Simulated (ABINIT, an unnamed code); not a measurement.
# A GW chain in ABINIT: HgS (Cinnabar), part 3 of 3

How does a plane-wave GW calculation on HgS (Cinnabar) run from the first input to the gap?

ABINIT 10.8.3; PBE and many-body steps on it, plane waves. Known limits of the many-body steps: not at the basis limit; no spin-orbit coupling; coarse k mesh.

So far. Step 4 (Empty states on the mesh, 3×3×2 mesh, 243 bands): On this mesh the gap is 1.441 eV. Step 5 (Screening, 3×3×2 mesh, 235 bands, screening to 119.7 eV): Local fields lower ε∞ by 14 %. On a Γ-centred mesh this coarse the value itself is usually too large, while a short band sum pulls it down.

### 6. Self-energy, 3×3×2 mesh, 235 bands, screening to 119.7 eV

The self-energy is evaluated for the states that the input lists, and the levels follow from it, in one-shot runs by the linearised quasiparticle equation.

This step: G0W0 on PBE, plane waves, norm-conserving pseudopotentials.

The input, run.abi:

```
acell 3*1.0 Angstrom
rprim 
  4.145000000008 -0.000000000002 0.000000000000
  -2.072500000002 3.589675298694 0.000000000000
  0.000000000000 0.000000000000 9.496000000000
ntypat 2
znucl 80 16
natom 6
typat 1 1 1 2 2 2
xred 
  0.719800000000 0.000000000000 0.666666666667
  0.000000000000 0.719800000000 0.333333333333
  0.280200000000 0.280200000000 -0.000000000000
  0.488900000000 0.000000000000 0.166666666667
  0.000000000000 0.488900000000 0.833333333333
  0.511100000000 0.511100000000 0.500000000000
pp_dirpath "pseudos"
pseudos "Hg.upf, S.upf"
ecut 29
ngkpt 3 3 2
nshiftk 1
shiftk 0 0 0
kptopt 1
chksymbreak 0
istwfk *1
occopt 1
irdwfk 1
optdriver 4
nband 235
gwcalctyp 0
ecutsigx 29
symsigma 1
nkptgw 1
kptgw 
  0.0000000000 0.0000000000 0.0000000000
bdgw 
  38 42
ecuteps 4.4
irdscr 1
ppmodel 1
indata_prefix "in"
outdata_prefix "out"
tmpdata_prefix "tmp"
```

Run with:

```
OMP_NUM_THREADS=1 mpirun -n 16 abinit run.abi > log
```

Numbers of over 12 decimals in the logs are rounded to 6 here.

Output:

```text
.Version 10.8.3 of ABINIT. v10.8.2 released Aug 2026.

 Symmetries : space group P3_2 2 1 (#154); Bravais hP (primitive hexag.)
[... echo of the input left out ...]
== DATASET  1 ==================================================================
-   mpi_nproc: 16, omp_nthreads: 1 (-1 if OMP is not activated)

--- !DatasetInfo
iteration_state: {dtset: 1, }
dimensions: {natom: 6, nkpt: 6, mband: 235, nsppol: 1, nspinor: 1, nspden: 1, mpw: 7195, }
cutoff_energies: {ecut:  29.0, pawecutdg:  -1.0, }
electrons: {nelect:   7.80000000E+01, charge:   0.00000000E+00, occopt:   1.00000000E+00, tsmear:   1.00000000E-02, }

 SIGMA: Calculation of the GW corrections

 Based on a program developped by R.W. Godby, V. Olevano, G. Onida, and L. Reining.
 Incorporated in ABINIT by V. Olevano, G.-M. Rignanese, and M. Torrent.
.Using double precision arithmetic ; gwpc =  8

[... cell and pseudopotentials left out ...]
--------------------------------------------------------------------------------

 ==== K-mesh for the wavefunctions ====
 Number of points in the irreducible wedge :     6
[... list of points left out ...]
 Together with  6 symmetry operations and time-reversal symmetry
 yields    18 points in the full Brillouin Zone.

 ==== Q-mesh for screening function ====
 Number of points in the irreducible wedge :     6
[... list of points left out ...]
 Together with  6 symmetry operations and time-reversal symmetry
 yields    18 points in the full Brillouin Zone.

 vcoul_init : cutoff-mode = AUXILIARY_FUNCTION
 q-points for optical limit:   1
     1)      0.000010    0.000020    0.000030
 setmesh: FFT mesh size selected  =    36x   36x   90
          total number of points  =       116640

 Number of electrons calculated from density =   78.0000; Expected =   78.0000
 average of density, n =  0.081805
 r_s =    1.4290
 omega_plasma =   27.5895 [eV]

 === KS Band Gaps ===
  >>>> For spin  1
   Minimum direct gap =   1.4408 [eV], located at k-point      :   0.0000  0.0000  0.0000
   Fundamental gap    =   1.4408 [eV], Top of valence bands at :   0.0000  0.0000  0.0000
                                       Bottom of conduction at :   0.0000  0.0000  0.0000
 SIGMA fundamental parameters:
 PLASMON POLE MODEL  1
 number of plane-waves for SigmaX                 7195
 number of plane-waves for SigmaC and W            425
 number of plane-waves for wavefunctions          7195
 number of bands                                   235
 number of independent spin polarizations            1
 number of spinorial components                      1
 number of k-points in IBZ                           6
 number of q-points in IBZ                           6
 number of symmetry operations                       6
 number of k-points in BZ                           18
 number of q-points in BZ                           18
 number of frequencies for dSigma/dE                 9
 frequency step for dSigma/dE [eV]                0.25
 number of omega for Sigma on real axis              0
 max omega for Sigma on real axis  [eV]           0.00
 zcut for avoiding poles [eV]                     0.10

 EPSILON^-1 parameters (SCR file):
 dimension of the eps^-1 matrix on file            425
 dimension of the eps^-1 matrix used               425
 number of plane-waves for wavefunctions          7195
 number of bands                                   235
 number of q-points in IBZ                           6
 number of frequencies                               2
 number of real frequencies                          1
 number of imag frequencies                          1

 matrix elements of self-energy operator (all in [eV])

 Perturbative Calculation

--- !SelfEnergy_ee
iteration_state: {dtset: 1, }
kpoint     : [   0.000,    0.000,    0.000, ]
spin       : 1
KS_gap     :    1.441
QP_gap     :    2.302
Delta_QP_KS:    0.861
data: !SigmaeeData |
     Band     E0 <VxcDFT>   SigX SigC(E0)      Z dSigC/dE  Sig(E)    E-E0       E
       38   5.528 -14.925 -17.528   2.230   0.790  -0.266 -15.219  -0.294   5.235
       39   5.528 -14.925 -17.528   2.230   0.790  -0.266 -15.219  -0.294   5.235
       40   6.969 -14.971 -11.802  -2.465   0.806  -0.240 -14.403   0.568   7.537
       41   8.914 -11.785  -7.668  -3.553   0.818  -0.222 -11.323   0.462   9.376
       42   8.914 -11.785  -7.668  -3.553   0.818  -0.222 -11.323   0.462   9.376

== END DATASET(S) ==============================================================
================================================================================

 -outvars: echo values of variables after computation  --------
           etotal      0.0000000000E+00
            nband         235
             nkpt           6
          spgroup         154
 [... the other variables as echoed above ...]

 Calculation completed.
```

This step gave:

- G0W0 gap on the points computed: 2.302 eV
- starting gap on the mesh: 1.441 eV
- k of the valence top: 0, 0, 0
- k of the conduction bottom: 0, 0, 0
- Z at the valence top: 0.79
- Z at the conduction bottom: 0.806
- least direct G0W0 gap on the computed points: 2.302 eV

The gap on the mesh goes from 1.44 eV to 2.30 eV, a correction of +0.86 eV.

Limits: finite bands, cutoff and mesh; no spin-orbit coupling; coarse k mesh. v1 is the top filled band, c1 the lowest empty one. Levels before and after the correction, in eV, zero at the valence-band top of each column:

|  | conduction bottom | valence top |
| --- | --- | --- |
| Kohn-Sham | 1.44 | 0.00 |
| G0W0 | 2.30 | 0.00 |

|  | level | energy (eV) |
| --- | --- | --- |
| Kohn-Sham | Γ v2-v1 | 0.000 |
| Kohn-Sham | Γ c1 | 1.441 |
| Kohn-Sham | Γ c2-c3 | 3.386 |
| G0W0 | Γ v2-v1 | 0.000 |
| G0W0 | Γ c1 | 2.302 |
| G0W0 | Γ c2-c3 | 4.141 |

### 8. Summary of results

| Quantity | Value |
| --- | --- |
| PBE gap | 1.41 eV, indirect (only 34 meV under the direct gap) |
| G0W0 gap on the mesh | 2.30 eV |
| G0W0 gap over the zone (rigid shift) | 2.27 eV |
| GW settings | 3×3×2 mesh, 235 bands, screening to 119.7 eV, Godby-Needs plasmon pole |
| known limits | not at the basis limit; no spin-orbit coupling; coarse k mesh |

**Reading.** G0W0 moves the gap on the mesh from 1.44 eV to 2.30 eV (+0.86 eV), with Z of 0.79 and 0.81 at the edges. The mesh misses the band edges by 0.03 eV in all; a rigid shift gives 2.27 eV for the zone. Local fields lower the RPA ε∞ on this mesh from 9.90 to 8.53; a Γ-centred mesh this coarse tends to raise both, most where the direct gap is narrow, while a short band sum lowers them. Only 1 of the mesh's irreducible points was corrected, so a valley elsewhere could overtake. Bands and cutoff are finite, so the gap is not at the basis limit. The miss can reach some tenths of an eV and take either sign; the mesh is an error of its own. In the G0W0 run levels were corrected at 1 k point alone, so a gap called «on the mesh» is the least over those, and an edge elsewhere would be missed. The 3×3×2 mesh is coarse for this cell, which bears on the long-range parts of exchange and screening. The many-body steps are scalar-relativistic: spin-orbit coupling is not in them.

[Paths, hosts, dates, memory and timing lines, banners, echoed tables and standing remarks are left out of the program output.]

[Logs are printed without paths, hosts, clocks, repeated set-up lines and the standing remarks that a program may print on its own settings, such as how far it seeks lower states.]

[Runs of the session that timed out or met a known fault of the program may be left out.]

[Hosts, paths, dates, database ids (printed as entryN), source tags and the programs' standing remarks are cut or masked in the printed files.]

[G0W0 gaps are taken among the corrected bands and points alone; a level outside them can change the order at an edge.]

[Where the unnamed code stands beside ABINIT at settings called matched, ABINIT's density can come from a denser mesh and the files from another edition; pairs whose starting gaps differed by over 0.03 eV were left out, so agreement reads better than it is.]
